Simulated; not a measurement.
# Charge state 0 of P_B in BP (F-43m), part 3 of 3

Aim: the structure, spin and electronic states of P_B in BP (F-43m) with charge 0. The model is a cell of 54 host atoms with 1 B taken out and 1 P put in.

Plane-wave PAW DFT, r2SCAN and PBEsol; relaxation and single points of a defect supercell.

So far. Step 3 (Single point): Under r2SCAN at the first k-point of a 2×2×2 shifted mesh, the highest filled state is spin up, spread over 28 of 54 atoms, and the lowest empty one, 0.03 eV below it, is spin down, spread over 33 of 54 atoms.

## (4) Single point on the relaxed structure, PBEsol

Level of this step: plane-wave PAW DFT, PBEsol; single point of a neutral defect supercell on the structure relaxed with r2SCAN.

PBEsol on the same structure is run to see how far the result rests on the functional, though not on the errors that semilocal functionals share. This run also reports how far each state near the gap is spread, and the spin density at the nuclei.

File q0_M2.pbesol/input.yaml:

```yaml
crystal:
  checkpoint: "../q0_M2.relax.run"
  host: checkpoint
basis:
  ecutwfc: 420
  xc_grid: 2
hamiltonian:
  xc: pbesol
kpoints:
  mp_grid: { grid: [2, 2, 2], shift: [0.5, 0.5, 0.5] }
magnetization:
  spin_polarized: true
  initial_magnetization: 2
  spin_locking: { lock_magnetization: hard }
scf:
  occupations: { method: fermi_dirac, width: 0.01 }
  max_iter: 60
output:
  forces: true
  eigenvalues: true
  charged_corrections:
    epsilon: 9.31
    static_epsilon: 9.42
    defect_position: [0.666667, 0.333333, 0.666667]
  eigenstates: { localisation: true }
  populations: true
  efg: {}
  band_densities: [{ bands: [v1, v1] }, { bands: [c1, c1] }]
  write_density: true
  write_potential: true
  volumetric_format: npy
checkpoint:
  write: "../q0_M2.pbesol.run"
  compress: false
  write_wavefunctions: false
  write_every: 100000
```

Started as:

```bash
dft run input.yaml --threads 4 --pin off --max-ram 7536MiB --backend cpu --events-out ev --progress --plain --runs-dir out
```

Numbers of over 12 decimals in the logs are rounded to 6 here.

Output:

```text
[...]
Crystal: 54 atoms, lattice volume = 630.197 Å³
Basis set: ecut = 420 eV, 12339 PW (Γ), exchange–correlation on 144×144×144 points (8 copies of the dense FFT grid, shifted against one another)
Bands: 164, of which v1, the nominal top of the filled ones, is band 109 counted from 1 (108 counted from 0)
Symmetry: 1 space group operations
[...]
k-points: 4 of 8 (time reversal used)
[...]
Starting moments: Σ|m| = 2 μB on 54 of 54 sites
[...]
SCF iter   1: F=—  HF=-24729.613628 eV  |F-HF|=—  |Δ(HF+E_count)|=         —  Δρ=4.50e-2 (↑4.38e-2 ↓4.50e-2)  dr2=5.64e1  dr2_m=6.56e-3  M=2.000 μB ∫|m|=2.000 μB  β_m=0.30  ethr=3.10e-3  ⟨swp⟩=8.0  Hψ=6609  notcnv=0  defer=92
[...]
spin=Collinear: Kerker preconditioning applied to the charge; magnetization (m = ρ↑ − ρ↓) channel mixes plain (no charge-response kernel on spin).
[...]
[... further k-points left out ...]
--- Löwdin populations: 54 sites ---
  site symbol       q [e]    m [muB]
     0      B      3.6950     0.0169
     1      P      4.2450     0.0307
  [... 8 atoms left out ...]
    10      B      3.7098     0.0310
  [... 10 atoms left out ...]
    21      P      4.3230     0.1220
  [... 1 atom left out ...]
    23      P      4.3055     0.0891
    24      B      3.7091     0.0305
  [... 2 atoms left out ...]
    27      P      4.3054     0.0889
    28      B      3.7097     0.0212
  [... 5 atoms left out ...]
    34      B      3.7092     0.0306
  [... 4 atoms left out ...]
    39      P      4.3125     0.0954
    40      B      3.7103     0.0207
  [... 5 atoms left out ...]
    46      P      4.7597     0.2532
  [... 7 atoms left out ...]
  spilling = 0.009246 (of n_electrons = 218.000000)
--- Band densities, each state counted as filled ---
  window                                       electrons  max residual (eV)  cut levels
  bands: [v1, v1]                    1.000000 + 1.000000             2.7e-4           0
  bands: [c1, c1]                    1.000000 + 1.000000             3.5e-4           0
[key lines of the parts left out:]
SCF converged after 9 iterations
Magnetization: 2.0000 μB (110.0000 up, 108.0000 down)
Free energy (F): -24710.652756 eV
Fermi energy:    10.751009 (↑ 11.014998, ↓ 9.809475) eV
```

Run time: 82 s. Hardware: 4 threads of Arm Neoverse V1, shared host; peak memory 2.5 GiB.

Reading the cycles: dr2 is the Hartree energy of the density residual (eV), the measure of convergence; HF is the Harris–Foulkes estimate of the energy, which meets the free energy F at convergence.

Under PBEsol at a 2×2×2 shifted mesh the largest force component on this structure is 0.64 eV/Å, so it isn't at rest in these settings.

The largest moments in the atoms' spheres: P47 0.11, P22 0.04, P40 0.03, P24 0.03, P28 0.03, P32 0.01 μB.

Isotropic hyperfine couplings from the contact spin densities (Fermi contact term with core polarisation, no dipolar part), the largest:

```csv
atom,isotope,distance from the centre (Å),contact spin density (e/Å³),A (MHz)
P47,31P,0.06,4.02,539.5
P40,31P,2.16,0.887,119.0
P24,31P,2.16,0.821,110.2
P28,31P,2.16,0.820,110.1
P22,31P,2.19,0.728,97.7
```

Spin density in the ac plane at fractional y = 0.333, through the centre, with atoms of B and P within 0.45 Å of it.

Values in e/Å³, 13 rows by 16 columns, each cell a mean:
```
0.001 0.001 0.001 0.003 0.001 0.000 0.001 0.002 0.004 0.004 0.002 0.002 0.001 0.001 0.001 0.001
0.001 0.001 0.002 0.007 0.005 0.001 0.002 0.008 0.016 0.011 0.006 0.004 0.002 0.003 0.004 0.001
0.001 0.001 0.001 0.002 0.001 0.001 0.003 0.007 0.014 0.011 0.013 0.016 0.008 0.004 0.002 0.001
0.005 0.003 0.001 0.001 0.001 0.002 0.004 0.005 0.013 0.032 0.024 0.052 0.024 0.006 0.002 0.001
0.005 0.008 0.003 0.004 0.005 0.003 0.002 0.006 0.007 0.012 0.016 0.023 0.019 0.006 0.005 0.001
0.002 0.004 0.003 0.006 0.004 0.002 0.001 0.003 0.013 0.011 0.009 0.024 0.015 0.011 0.014 0.003
0.003 0.003 0.002 0.003 0.003 0.001 0.002 0.005 0.006 0.009 0.008 0.005 0.008 0.011 0.013 0.002
0.005 0.005 0.002 0.001 0.002 0.003 0.002 0.003 0.003 0.001 0.003 0.004 0.003 0.003 0.003 0.000
0.006 0.006 0.001 0.001 0.002 0.003 0.004 0.001 0.001 0.003 0.003 0.002 0.001 0.001 0.001 0.000
0.001 0.003 0.005 0.006 0.003 0.002 0.002 0.002 0.004 0.006 0.005 0.002 0.000 0.004 0.005 0.001
0.000 0.002 0.006 0.011 0.004 0.001 0.001 0.002 0.004 0.005 0.003 0.001 0.001 0.003 0.005 0.002
0.001 0.001 0.002 0.004 0.003 0.004 0.004 0.003 0.003 0.004 0.006 0.003 0.001 0.001 0.001 0.001
0.003 0.002 0.001 0.001 0.002 0.007 0.007 0.003 0.002 0.004 0.006 0.006 0.002 0.000 0.001 0.001
```
Columns run along a (9.6 Å), rows up along c (9.6 Å). Atoms in or near the plane, at fractional coordinates: B at (0.00, 0.00), B at (0.00, 0.33), B at (0.00, 0.67), B at (0.33, 0.00), B at (0.33, 0.33), B at (0.33, 0.67), B at (0.67, 0.00), B at (0.67, 0.33), P at (0.67, 0.67).

From the caveats of place-levels on the r2SCAN run of this state at a 2×2×2 shifted mesh, each cut to its opening words:

- charge 0 (2 μB): its moments are held at its close (magnetization.spin_locking), by a field of 0.171 eV a Bohr magneton, and its energy and levels are of the state that this [...]
- charge 0 (2 μB): filled levels lie above empty ones at the fixed electron count
- charge 0 (2 μB): flagged: stability check not made

## (5) Results

- charge: 0
- total moment: 2.00 μB, locked in the input
- energy over the lowest state of this charge, uncorrected: 0.46 eV
- energy gained in the first finished relaxation of this state as set up: 3.33 eV, from the randomly displaced start
- largest displacement from the ideal sites (r2SCAN): 0.23 Å
- neighbours of P47 (r2SCAN): P 2.13, P 2.13, P 2.16, P 2.25, B 3.18, B 3.18, B 3.20, B 3.21, B 3.21, B 3.24, B 3.24 Å
- move of P47 off its site: 0.06 Å
- highest filled state at the first k-point (r2SCAN, 2×2×2 shifted mesh): spin up, spread over 28 of 54 atoms
- lowest empty state at the first k-point (r2SCAN, 2×2×2 shifted mesh): 0.03 eV below it, spin down, spread over 33 of 54 atoms
- states at the filling edge (PBEsol, 2×2×2 shifted mesh): filled in part

**Reading.** At charge 0 the cell relaxes by 3.33 eV from its start (a figure that depends in part on that start) in its first finished relaxation; after the last one (r2SCAN) atoms stand up to 0.23 Å from the ideal sites; at the first k-point (r2SCAN, 2×2×2 shifted mesh) the highest filled state is spread over 28 of 54 atoms and the lowest empty one lies 0.03 eV below it. place-levels (r2SCAN) holds charge 0 at 0 μB (lowest) and 2 μB (0.46 eV over the lowest), and puts (+1/0) at 1.10 eV and (0/−1) at 1.50 eV (with band filling) (no change of the lowest state) above the valence top, with a gap of 1.41 eV. Another run of this charge, with another spin or start, lies 0.46 eV lower under r2SCAN at a 2×2×2 shifted mesh, so this is not the ground state. The energy fell by 3.328 eV from the randomly displaced start; against the sites as typed, P22 ends farthest off, by 0.23 Å, once the mean shift is taken out. Under r2SCAN the spin or a carrier reads as spread out; as far as it is, those hyperfine couplings shrink as the cell grows and aren't those of a centre alone. Under PBEsol at a 2×2×2 shifted mesh, some levels at the filling edge are filled in part, under a smearing of 0.01 eV. Under PBEsol the spin or a carrier reads as spread out; as far as it is, those hyperfine couplings shrink as the cell grows and aren't those of a centre alone. What this leaves open (r2SCAN results): r2SCAN makes the gap too small and tends to spread out bound carriers.

[Logs are printed without paths, hosts, clocks, repeated set-up lines and the standing remarks that a program may print on its own settings, such as how far it seeks lower states.]

[Hosts, paths, dates, database ids (printed as entryN), source tags and the programs' standing remarks are cut or masked in the printed files.]

[A defect's name tells the site on which it was built; relaxed atoms can leave that site.]

[For some hosts the program warned that the k-mesh of the response run may be too coarse for force constants and the static dielectric constant; such warnings are not shown here.]
